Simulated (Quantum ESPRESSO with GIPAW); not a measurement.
# Strain and the 15N shielding in Be3N2

GIPAW runs (PBEsol, plane-wave PAW from pslibrary 1.0.0 recipes, cutoffs 55 and 340 Ry, one 9×9×9 mesh for all shielding runs; Quantum ESPRESSO with GIPAW, a patched development version; no spin-orbit coupling, no macroscopic shape term) on Be3N2, space group R3m before straining. The cell below is strained along the z axis of the cell given, with the other two held, and the atoms are relaxed in pw.x at each strain, zero included.

```
N Be
1.0
     1.41981    0.81972    4.86622
    -1.41981    0.81972    4.86622
     0.00000   -1.63945    4.86622
N Be
2 3
Direct
  0.70843 0.70843 0.70843
  0.20415 0.20415 0.20415
  0.08891 0.08891 0.08891
  0.31756 0.31756 0.31756
  0.85905 0.85905 0.85905
```

The cell is a computed entry of the Materials Project; it need not be the form that is stable at ambient conditions.

The bonds are those of N(2) (atom 2; bound to Be5). One row is withheld.

| strain (%) | mean bond (Å) | σ_iso N(1) (ppm) | σ_iso N(2) (ppm) | σ_iso Be(1) (ppm) | σ_iso Be(2) (ppm) | span N(2) (ppm) |
| --- | --- | --- | --- | --- | --- | --- |
| -2 | 1.6458 | 210.58 | 157.89 | 90.884 | 89.941 | 56.5 |
| -1.5 | 1.6485 | 209.29 | 155.82 | 90.980 | 90.053 | 60.9 |
| -1 | 1.6511 | 207.95 | 153.69 | 91.074 | 90.163 | 65.3 |
| 0 | 1.6567 | 205.17 | 149.39 | 91.251 | 90.372 | 73.8 |
| +1 | 1.6624 | ? | ? | ? | ? | ? |
| +2 | 1.6684 | 199.02 | 140.22 | 91.591 | 90.766 | 90.6 |

**Task.** Fit σ_iso of N(2) against strain, judge whether a straight line is enough, and predict the withheld row at +1 %.

1. With n = 5: Σx = -2.500, Σy = 757.01, Σx² = 11.2500, Σxy = -422.760.

2. Slope b = (nΣxy − ΣxΣy)/(nΣx² − (Σx)²) = -4.43 ppm per %, intercept a = (Σy − bΣx)/n = 149.19 ppm.

3. Residuals (run less line), in the order of the table: -0.15, -0.01, +0.08, +0.20, -0.12 ppm. They bend in one sense; the largest is 1.1 % of the range of σ, so a line serves for most purposes and a parabola takes up the rest: σ = 149.38 − 4.415 x − 0.081 x², with residuals of 0.02 ppm or less.

4. At +1 % (inside the fitted range) the line gives 144.76 ppm and the parabola 144.88 ppm.

5. The run gives:

| strain (%) | mean bond (Å) | σ_iso N(1) (ppm) | σ_iso N(2) (ppm) | σ_iso Be(1) (ppm) | σ_iso Be(2) (ppm) | span N(2) (ppm) |
| --- | --- | --- | --- | --- | --- | --- |
| +1 | 1.6624 | 202.13 | 144.82 | 91.429 | 90.577 | 82.4 |

Prediction less run: the line misses by -0.06 ppm, the parabola by +0.06 ppm. By the parabola, a strain of +1 % changes σ of N(2) by -4.50 ppm and one of −1 % by +4.33 ppm; the mean slope is -4.43 ppm per %, or 7.8 ppm for 0.01 Å of mean bond length. The shift moves the opposite way, scaled by the slope of a reference line. Over the table σ of N(1) goes from 210.58 to 199.02 ppm. Over the table σ of Be(1) goes from 90.88 to 91.59 ppm. Over the table σ of Be(2) goes from 89.94 to 90.77 ppm. Zero strain is the database's lattice with relaxed atoms, not this functional's rest cell, and neither cutoff nor mesh was tested for the slopes. The omitted shape term, common to all sites, changes with strain too. This build of gipaw.x prints that it is not audited and that its numbers are no references by themselves. The relaxations ran on cheaper settings and stop at small residual forces, which adds noise that small residuals can't be told from. pw.x warned of eigenvalues not converged in some cycles of these runs, which then met the threshold.

Wall times in the study that this comes from, which may hold more runs than are used here (PBEsol, Be3N2, 5 atoms, k-mesh 9×9×9, cutoff 55 Ry), all on 4 MPI ranks of Arm Neoverse V1, shared host:

| program | run | runs | wall time |
| --- | --- | --- | --- |
| Quantum ESPRESSO's pw.x | SCF | 6 | 66 to 84 s each |
| Quantum ESPRESSO's gipaw.x | NMR shieldings | 6 | 6.2 to 6.8 min each |

Each time is that of one step. Some steps read the files of earlier runs, which need not all be listed here.

[Banner, clock, file and message-heading lines were taken out of the pw.x and gipaw.x logs.]

[Logs are printed without paths, hosts, clocks, repeated set-up lines and the standing remarks that a program may print on its own settings, such as how far it seeks lower states.]

[Hosts, paths, dates, database ids (printed as entryN), source tags and the programs' standing remarks are cut or masked in the printed files.]

[This study's Quantum ESPRESSO runs used a patched development version (8.0dev).]
